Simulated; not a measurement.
Planning a run of the program on HgS (P3_221). The input:

```yaml
crystal:
  lattice:
    - [4.4307081365, 0.0, 0.0]
    - [-2.2153540683, 3.837105803, 0.0]
    - [0.0, 0.0, 9.745591]
  atoms:
    - { symbol: Hg, position: [0.24155, 0.0, 0.66666667] }
    - { symbol: Hg, position: [0.75845, 0.75845, 0.0] }
    - { symbol: Hg, position: [0.0, 0.24155, 0.33333333] }
    - { symbol: S, position: [0.543488, 0.0, 0.16666667] }
    - { symbol: S, position: [0.456512, 0.456512, 0.5] }
    - { symbol: S, position: [0.0, 0.543488, 0.83333333] }
kpoints:
  mp_grid: { grid: [6, 6, 2] }
hamiltonian:
  xc: pbe
  pseudopotentials: { kind: paw, source: dft }
scf:
  occupations: { method: fixed }
gw:
  n_empty_bands: 457
  ecut_chi: 114
  qp_bands: [v2, c2]
  qp_kpoints: band_edges
  screening: { model: contour_deformation }
```

```sh
dft run input.yaml --threads 3 --pin off --max-ram 64512MiB --backend cuda --events-out ev --progress --plain --runs-dir out --devices 1 --max-vram 24GiB  # rebuilt from the run's record
```

**Question.** Estimate wall time and host memory on 1 × NVIDIA H100 80GB HBM3 (shared by 3 runs) with 3 threads of AMD EPYC 7R13 (Zen 3), shared host.

It took 67 s; on shared hardware allow 33 s to 2.2 min. Peak host memory was 2.6 GiB. The sizes that set the cost: 6845 plane waves a state, 14 irreducible k points, 496 bands summed, 461 plane waves in the screening and 8 SCF cycles.

The screening grows as filled bands × empty bands × pairs of k points, times the square of the screening basis for the matrix.

[Paths, hosts, dates, memory and timing lines, banners, echoed tables and standing remarks are left out of the program output.]

[Logs are printed without paths, hosts, clocks, repeated set-up lines and the standing remarks that a program may print on its own settings, such as how far it seeks lower states.]

[Runs of the session that timed out or met a known fault of the program may be left out.]

[Cells called generated may have been cut or substituted from an entry of the Crystallography Open Database or the Materials Project.]

[Hosts, paths, dates, database ids (printed as entryN), source tags and the programs' standing remarks are cut or masked in the printed files.]
